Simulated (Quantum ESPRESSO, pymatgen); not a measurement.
## Mo3Os: a ladder of relaxations against experiment

The experiment: a structure determination of Mo3Os (Journal of Low Temperature Physics 57 529 1984; from the Crystallography Open Database) gives coordinates of symmetry Pm-3n and, in the standard setting, a = 4.9680 Å; the temperature isn't stated. Of 1 other database entry left by a screen for date, conditions and known doubts (one for each paper, copies merged, outliers from papers on other subjects dropped), 1 agrees within 0.3 % on the edges; its volume differs by +0.1 %. The calculations give a static lattice, without the thermal and zero-point expansion that the measured cell holds, so a cell somewhat smaller than measured can be the better one. How near does each level of theory come, and at what cost?

Main program and level: Quantum ESPRESSO 7.5; plane-wave DFT, scalar-relativistic, without spin-orbit coupling; levels PBEsol, LDA, vdW-DF-cx, rVV10, rev-vdW-DF2 and PBEsol-D3(BJ), program as each step says.

**1. Set-up**

The structure is cubic, space group Pm-3n (No. 223). Conventional cell: a = 4.968 Å, b = 4.968 Å, c = 4.968 Å, α = 90.00°, β = 90.00°, γ = 90.00°. Nearest to Mo lie 2 Mo at 2.48 Å and 4 Os at 2.78 Å. Nearest to Os lie 12 Mo at 2.78 Å. Farther neighbours are not listed.

**2. PBEsol, the base run (Quantum ESPRESSO, GBRV 1.5 ultrasoft)**

The work starts with PBEsol at the base settings of this series. The cutoff is 544 eV.

Input file pw.in:

```
&control
  calculation = 'vc-relax'
  pseudo_dir = './'
  outdir = './tmp'
  disk_io = 'none'
  tstress = .true.
  tprnfor = .true.
  forc_conv_thr = 3.89e-04
  etot_conv_thr = 1.0e-4
  nstep = 60
/
&system
  ibrav = 0
  nat = 8
  ntyp = 2
  ecutwfc = 40
  ecutrho = 240
  occupations = 'smearing'
  smearing = 'fd'
  degauss = 0.00367
/
&electrons
  conv_thr = 4.0e-08
  mixing_beta = 0.4
  electron_maxstep = 120
/
&ions
/
&cell
  press_conv_thr = 0.15
/
ATOMIC_SPECIES
  Mo 95.950 mo_pbesol_v1.uspp.F.UPF
  Os 190.230 os_pbesol_v1.2.uspp.F.UPF
CELL_PARAMETERS angstrom
  4.96800000 0.00000000 0.00000000
  0.00000000 4.96800000 0.00000000
  0.00000000 0.00000000 4.96800000
ATOMIC_POSITIONS crystal
  Mo 0.25000000 0.00000000 0.50000000
  Mo 0.50000000 0.75000000 0.00000000
  Mo 0.75000000 0.00000000 0.50000000
  Mo 0.50000000 0.25000000 0.00000000
  Mo 0.00000000 0.50000000 0.75000000
  Mo 0.00000000 0.50000000 0.25000000
  Os 0.00000000 0.00000000 0.00000000
  Os 0.50000000 0.50000000 0.50000000
K_POINTS automatic
  7 7 7 0 0 0
```

The run is started by

```bash
OMP_NUM_THREADS=1 mpirun -n 8 pw.x -nk 8 -in pw.in > pw.x.log
```

The program printed:

```text
Program PWSCF v.7.5 starts

     This program is part of the open-source Quantum ESPRESSO suite
     for quantum simulation of materials; please cite
         "P. Giannozzi et al., J. Phys.:Condens. Matter 21 395502 (2009);
         "P. Giannozzi et al., J. Phys.:Condens. Matter 29 465901 (2017);
         "P. Giannozzi et al., J. Chem. Phys. 152 154105 (2020);
          URL
     in publications or presentations arising from this work. More details at

     Parallel version (MPI & OpenMP), running on       8 processor cores
     Number of MPI processes:                 8
     Threads/MPI process:                     1

     MPI processes distributed on     1 nodes
     18511 MiB available memory on the printing compute node when the environment starts

     Current dimensions of program PWSCF are:
     Max number of different atomic species (ntypx) = 10
     Max number of k-points (npk) =  40000
     Max angular momentum in pseudopotentials (lmaxx) =  4
     Message from routine setup:
     using ibrav=0 with symmetry is DISCOURAGED, use correct ibrav instead

     K-points division:     npool     =       8
     Subspace diagonalization in iterative solution of the eigenvalue problem:
     a serial algorithm will be used

     G-vector sticks info
     --------------------
     sticks:   dense  smooth     PW     G-vecs:    dense   smooth      PW
     Sum        1685    1117    325                51867    28353    4385

     Using Slab Decomposition

     bravais-lattice index     =            0
     lattice parameter (alat)  =       9.3882  a.u.
     unit-cell volume          =     827.4492 (a.u.)^3
     number of atoms/cell      =            8
     number of atomic types    =            2
     number of electrons       =       116.00
     number of Kohn-Sham states=           70
     kinetic-energy cutoff     =      40.0000  Ry
     charge density cutoff     =     240.0000  Ry
     scf convergence threshold =      4.0E-08
     mixing beta               =       0.4000
     number of iterations used =            8  plain     mixing
     energy convergence thresh.=      1.0E-04
     force convergence thresh. =      3.9E-04
     press convergence thresh. =      1.5E-01
     Exchange-correlation= SLA  PW   PSX  PSC
                           (   1   4  10   8   0   0   0)
     nstep                     =           60

     celldm(1)=   9.388159  celldm(2)=   0.000000  celldm(3)=   0.000000
     celldm(4)=   0.000000  celldm(5)=   0.000000  celldm(6)=   0.000000

     crystal axes: (cart. coord. in units of alat)
               a(1) = (   1.000000   0.000000   0.000000 )
               a(2) = (   0.000000   1.000000   0.000000 )
               a(3) = (   0.000000   0.000000   1.000000 )

     reciprocal axes: (cart. coord. in units 2 pi/alat)
               b(1) = (  1.000000  0.000000  0.000000 )
               b(2) = (  0.000000  1.000000  0.000000 )
               b(3) = (  0.000000  0.000000  1.000000 )

     PseudoPot. # 1 for Mo read from file:
     ./mo_pbesol_v1.uspp.F.UPF
     Pseudo is Ultrasoft + core correction, Zval = 14.0
     Generated by new atomic code, or converted to UPF format
     Using radial grid of  889 points,  6 beta functions with:
                l(1) =   0
                l(2) =   0
                l(3) =   1
                l(4) =   1
                l(5) =   2
                l(6) =   2
     Q(r) pseudized with  6 coefficients,  rinner =    1.000   1.000   1.000
                                                       1.000   1.000

     PseudoPot. # 2 for Os read from file:
     ./os_pbesol_v1.2.uspp.F.UPF
     Pseudo is Ultrasoft + core correction, Zval = 16.0
     Generated by new atomic code, or converted to UPF format
     Using radial grid of  983 points,  8 beta functions with:
                l(1) =   0
                l(2) =   0
                l(3) =   1
                l(4) =   1
[...]
Q(r) pseudized with  8 coefficients,  rinner =    1.150   1.150   1.150
                                                       1.150   1.150   1.150
                                                       1.150

     atomic species   valence    mass     pseudopotential
     Mo               14.00    95.95000     Mo( 1.00)
     Os               16.00   190.23000     Os( 1.00)

     48 Sym. Ops., with inversion, found (24 have fractional translation)

   Cartesian axes

     site n.     atom                  positions (alat units)
         1        Mo     tau(   1) = (   0.2500000   0.0000000   0.5000000  )
         2        Mo     tau(   2) = (   0.5000000   0.7500000   0.0000000  )
         3        Mo     tau(   3) = (   0.7500000   0.0000000   0.5000000  )
         4        Mo     tau(   4) = (   0.5000000   0.2500000   0.0000000  )
         5        Mo     tau(   5) = (   0.0000000   0.5000000   0.7500000  )
         6        Mo     tau(   6) = (   0.0000000   0.5000000   0.2500000  )
         7        Os     tau(   7) = (   0.0000000   0.0000000   0.0000000  )
         8        Os     tau(   8) = (   0.5000000   0.5000000   0.5000000  )

     number of k points=    20  Fermi-Dirac smearing, width (Ry)=  0.0037
     [... k-point list left out ...]

     Dense  grid:    51867 G-vectors     FFT dimensions: (  48,  48,  48)

[...]
Pseudo is Ultrasoft + core correction, Zval = 14.0
     Generated by new atomic code, or converted to UPF format
     Using radial grid of  889 points,  6 beta functions with:
[...]
Q(r) pseudized with  6 coefficients,  rinner =    1.000   1.000   1.000
                                                       1.000   1.000

     PseudoPot. # 2 for Os read from file:
     ./os_pbesol_v1.2.uspp.F.UPF
     Pseudo is Ultrasoft + core correction, Zval = 16.0
     Generated by new atomic code, or converted to UPF format
     Using radial grid of  983 points,  8 beta functions with:
[...]
l(4) =   1
                l(5) =   2
                l(6) =   2
                l(7) =   3
                l(8) =   3
     Q(r) pseudized with  8 coefficients,  rinner =    1.150   1.150   1.150
                                                       1.150   1.150   1.150
                                                       1.150

     atomic species   valence    mass     pseudopotential
     Mo               14.00    95.95000     Mo( 1.00)
     Os               16.00   190.23000     Os( 1.00)

     48 Sym. Ops., with inversion, found (24 have fractional translation)

   Cartesian axes

     site n.     atom                  positions (alat units)
         1        Mo     tau(   1) = (   0.2485583  -0.0000000   0.4971166  )
         2        Mo     tau(   2) = (   0.4971166   0.7456748   0.0000000  )
         3        Mo     tau(   3) = (   0.7456748  -0.0000000   0.4971166  )
         4        Mo     tau(   4) = (   0.4971166   0.2485583   0.0000000  )
         5        Mo     tau(   5) = (  -0.0000000   0.4971166   0.7456748  )
         6        Mo     tau(   6) = (  -0.0000000   0.4971166   0.2485583  )
         7        Os     tau(   7) = (   0.0000000   0.0000000   0.0000000  )
         8        Os     tau(   8) = (   0.4971166   0.4971166   0.4971166  )

     number of k points=    20  Fermi-Dirac smearing, width (Ry)=  0.0037
     [... k-point list left out ...]

     Dense  grid:    50883 G-vectors     FFT dimensions: (  48,  48,  48)

     Smooth grid:    27825 G-vectors     FFT dimensions: (  40,  40,  40)

     Estimated max dynamical RAM per process >     123.64 MB

     Estimated total dynamical RAM >     902.19 MB

     Check: negative core charge=   -0.000003

     Initial potential from superposition of free atoms

     starting charge     114.9941, renormalised to     116.0000

[...]
Starting wfcs are  104 randomized atomic wfcs

[...]
per-process dynamical memory:    87.5 Mb

     Self-consistent Calculation

[...]
total energy              =   -1233.18078653 Ry
[...]
iteration # 11     ecut=    40.00 Ry     beta= 0.40
     Davidson diagonalization with overlap
     ethr =  3.35E-10,  avg # of iterations =  4.0

[...]
total cpu time spent up to now is      100.5 secs

     total energy              =   -1233.18078666 Ry
     estimated scf accuracy    <       0.00000006 Ry

     iteration # 12     ecut=    40.00 Ry     beta= 0.40
     Davidson diagonalization with overlap
     ethr =  4.74E-11,  avg # of iterations =  2.4

[...]
total cpu time spent up to now is      102.2 secs

     total energy              =   -1233.18078666 Ry
     estimated scf accuracy    <       0.00000002 Ry

     iteration # 13     ecut=    40.00 Ry     beta= 0.40
     Davidson diagonalization with overlap
     ethr =  1.49E-11,  avg # of iterations =  2.0

     negative rho (up, down):  2.601E-01 0.000E+00

     total cpu time spent up to now is      103.9 secs

     total energy              =   -1233.18078666 Ry
     estimated scf accuracy    <          3.6E-09 Ry

     iteration # 14     ecut=    40.00 Ry     beta= 0.40
     Davidson diagonalization with overlap
     ethr =  3.13E-12,  avg # of iterations =  3.2

     negative rho (up, down):  2.601E-01 0.000E+00

     total cpu time spent up to now is      105.7 secs

     total energy              =   -1233.18078666 Ry
     estimated scf accuracy    <          5.1E-10 Ry

     iteration # 15     ecut=    40.00 Ry     beta= 0.40
     Davidson diagonalization with overlap
     ethr =  4.38E-13,  avg # of iterations =  4.3

     negative rho (up, down):  2.601E-01 0.000E+00

     total cpu time spent up to now is      107.7 secs

     End of self-consistent calculation
     [... eigenvalues left out ...]
     the Fermi energy is    22.5747 ev

!    total energy              =   -1233.18078666 Ry
     estimated scf accuracy    <          4.7E-11 Ry
     smearing contrib. (-TS)   =      -0.00429268 Ry
     internal energy E=F+TS    =   -1233.17649397 Ry

     The total energy is F=E-TS. E is the sum of the following terms:
     one-electron contribution =    -156.04029638 Ry
     hartree contribution      =     153.35773469 Ry
     xc contribution           =    -190.03939020 Ry
     ewald contribution        =   -1040.45454208 Ry

     convergence has been achieved in  15 iterations

     negative rho (up, down):  2.601E-01 0.000E+00

     Forces acting on atoms (cartesian axes, Ry/au):

[...]
atom    4 type  1   force =     0.00000000   -0.00000000    0.00000000
     atom    5 type  1   force =     0.00000000    0.00000000   -0.00000000
     atom    6 type  1   force =     0.00000000    0.00000000    0.00000000
     atom    7 type  2   force =     0.00000000    0.00000000    0.00000000
     atom    8 type  2   force =     0.00000000    0.00000000    0.00000000

     Total force =     0.000000     Total SCF correction =     0.000000

     Computing stress (Cartesian axis) and pressure

     negative rho (up, down):  2.601E-01 0.000E+00
          total   stress  (Ry/bohr**3)                   (kbar)     P=        0.31
   0.00000214   0.00000000   0.00000000            0.31        0.00        0.00
   0.00000000   0.00000214   0.00000000            0.00        0.31        0.00
   0.00000000   0.00000000   0.00000214            0.00        0.00        0.31

     Message from routine punch:
     Nothing written, as per user request (disk_io='none')

     [... timings left out ...]
=------------------------------------------------------------------------------=
   JOB DONE.
=------------------------------------------------------------------------------=
```

The job ended after 1.8 min (8 MPI ranks of Arm Neoverse V1, shared host; peak memory 1.4 GiB).

Relaxation path:

```csv
step,energy less that of the first step (eV),largest force (eV/Å),volume (Å³)
1,0.0000,0.0000,122.62
2,-0.0248,0.0000,119.41
3,-0.0346,0.0000,120.53
4,-0.0346,0.0000,120.51
5,-0.0333,0.0000,120.51
```

```csv
"conventional cell, symmetrised",before,after,change
a (Å),4.968,4.939,-0.6 %
b (Å),4.968,4.939,-0.6 %
c (Å),4.968,4.939,-0.6 %
volume (Å³/atom),15.33,15.06,-1.7 %
```

The relaxed structure:

```
Mo Os
1.0
     4.93935    0.00000    0.00000
     0.00000    4.93935    0.00000
     0.00000    0.00000    4.93935
Mo Os
6 2
Direct
  0.25000 0.00000 0.50000
  0.50000 0.75000 0.00000
  0.75000 0.00000 0.50000
  0.50000 0.25000 0.00000
  0.00000 0.50000 0.75000
  0.00000 0.50000 0.25000
  0.00000 0.00000 0.00000
  0.50000 0.50000 0.50000
```

Quantum ESPRESSO ends a cell relaxation with one calculation on a basis chosen anew, whose energy isn't comparable with those of the walk. The program keeps the symmetry of the start, so no distortion to lower symmetry was tested.

Conventional cell: a = 4.9394 Å (-0.58 %); volume 15.063 Å³ an atom.

PBEsol: volume error -1.7 %.

**3. LDA**

LDA binds too strongly as a rule, so it should give a small cell.

pw.in: that of step 2 with these lines changed.

```diff
@@ -32,4 +32,4 @@
 ATOMIC_SPECIES
-  Mo 95.950 mo_pbesol_v1.uspp.F.UPF
-  Os 190.230 os_pbesol_v1.2.uspp.F.UPF
+  Mo 95.950 mo_lda_v1.uspp.F.UPF
+  Os 190.230 os_lda_v1.2.uspp.F.UPF
 CELL_PARAMETERS angstrom
```

The program printed:

```text
[banner, memory and clock lines left out]
Program PWSCF v.7.5 starts

          URL

     Message from routine setup:
     using ibrav=0 with symmetry is DISCOURAGED, use correct ibrav instead

     G-vector sticks info

     bravais-lattice index     =            0
     lattice parameter (alat)  =       9.3882  a.u.
     unit-cell volume          =     827.4492 (a.u.)^3
     number of atoms/cell      =            8
[...]
Computing stress (Cartesian axis) and pressure

     negative rho (up, down):  3.282E-01 0.000E+00
          total   stress  (Ry/bohr**3)                   (kbar)     P=        0.61
[...]
0.00000000   0.00000413   0.00000000            0.00        0.61        0.00
   0.00000000   0.00000000   0.00000413            0.00        0.00        0.61

     Message from routine punch:
     Nothing written, as per user request (disk_io='none')

     [... timings left out ...]
[key lines of the parts left out:]
!    total energy              =   -1234.55648363 Ry
the Fermi energy is    22.8300 ev
convergence has been achieved in  12 iterations
```

Run time: 1.9 min. Hardware: 8 MPI ranks; peak memory 1.4 GiB.

Conventional cell: a = 4.9140 Å (-1.09 %); volume 14.832 Å³ an atom.

LDA: volume error -3.2 %, against -1.7 % for PBEsol; the edges move by 0.51 % at most.

**4. vdW-DF-cx**

vdW-DF-cx is a nonlocal functional that holds dispersion in the density itself; it runs on the PBE potentials.

pw.in: that of step 3 with these lines changed.

```diff
@@ -20,2 +20,3 @@
   degauss = 0.00367
+  input_dft = 'vdw-df-cx'
 /
@@ -32,4 +33,4 @@
 ATOMIC_SPECIES
-  Mo 95.950 mo_lda_v1.uspp.F.UPF
-  Os 190.230 os_lda_v1.2.uspp.F.UPF
+  Mo 95.950 mo_pbe_v1.uspp.F.UPF
+  Os 190.230 os_pbe_v1.2.uspp.F.UPF
 CELL_PARAMETERS angstrom
```

The program printed:

```text
[banner, memory and clock lines left out]
Program PWSCF v.7.5 starts

          URL

     IMPORTANT: XC functional enforced from input :
     Exchange-correlation= VDW-DF-CX
                           (   1   4  27   0   1   0   0)
     Any further DFT definition will be discarded
     Please, verify this is what you really want

     Message from routine setup:
     using ibrav=0 with symmetry is DISCOURAGED, use correct ibrav instead

[...]
Message from routine punch:
     Nothing written, as per user request (disk_io='none')

     [... timings left out ...]
Note: The following floating-point exceptions are signalling: IEEE_UNDERFLOW_FLAG
Note: The following floating-point exceptions are signalling: IEEE_UNDERFLOW_FLAG
Note: The following floating-point exceptions are signalling: IEEE_UNDERFLOW_FLAG
[...]
Note: The following floating-point exceptions are signalling: IEEE_UNDERFLOW_FLAG
Note: The following floating-point exceptions are signalling: IEEE_UNDERFLOW_FLAG
[key lines of the parts left out:]
!    total energy              =   -1232.86337803 Ry
the Fermi energy is    22.4755 ev
convergence has been achieved in  14 iterations
```

Elapsed: 2.3 min, on 8 MPI ranks; peak memory 1.6 GiB; 18 min of CPU time.

Conventional cell: a = 4.9479 Å (-0.40 %); volume 15.142 Å³ an atom.

vdW-DF-cx: volume error -1.2 %, against -1.7 % for PBEsol; the edges move by 0.17 % at most.

**5. rVV10**

rVV10 joins a stiff exchange to a nonlocal correlation term; it runs on the PBE potentials.

pw.in: that of step 4 with these lines changed.

```diff
@@ -20,3 +20,3 @@
   degauss = 0.00367
-  input_dft = 'vdw-df-cx'
+  input_dft = 'rvv10'
 /
```

The program printed:

```text
[banner, memory and clock lines left out]
Program PWSCF v.7.5 starts

          URL

     IMPORTANT: XC functional enforced from input :
     Exchange-correlation= RVV10
                           (   1   4  13   4  26   0   0)
     Any further DFT definition will be discarded
     Please, verify this is what you really want

     Message from routine setup:
     using ibrav=0 with symmetry is DISCOURAGED, use correct ibrav instead

     G-vector sticks info
[...]
Computing stress (Cartesian axis) and pressure

     negative rho (up, down):  2.649E-01 0.000E+00
          total   stress  (Ry/bohr**3)                   (kbar)     P=       -0.02
[...]
0.00000000  -0.00000012   0.00000000            0.00       -0.02        0.00
   0.00000000   0.00000000  -0.00000012            0.00        0.00       -0.02

     Message from routine punch:
     Nothing written, as per user request (disk_io='none')

     [... timings left out ...]
[key lines of the parts left out:]
!    total energy              =   -1234.08928063 Ry
the Fermi energy is    21.5509 ev
convergence has been achieved in  13 iterations
```

The job ended after 2.4 min (8 MPI ranks; peak memory 1.5 GiB).

Conventional cell: a = 5.0232 Å (+1.11 %); volume 15.844 Å³ an atom.

rVV10: volume error +3.4 %, against -1.7 % for PBEsol; the edges move by 1.70 % at most.

[end of part 1 of 2]

[Logs are printed without paths, hosts, clocks, repeated set-up lines and the standing remarks that a program may print on its own settings, such as how far it seeks lower states.]

[Hosts, paths, dates, database ids (printed as entryN), source tags and the programs' standing remarks are cut or masked in the printed files.]

[Quantum ESPRESSO's closing line is left out.]
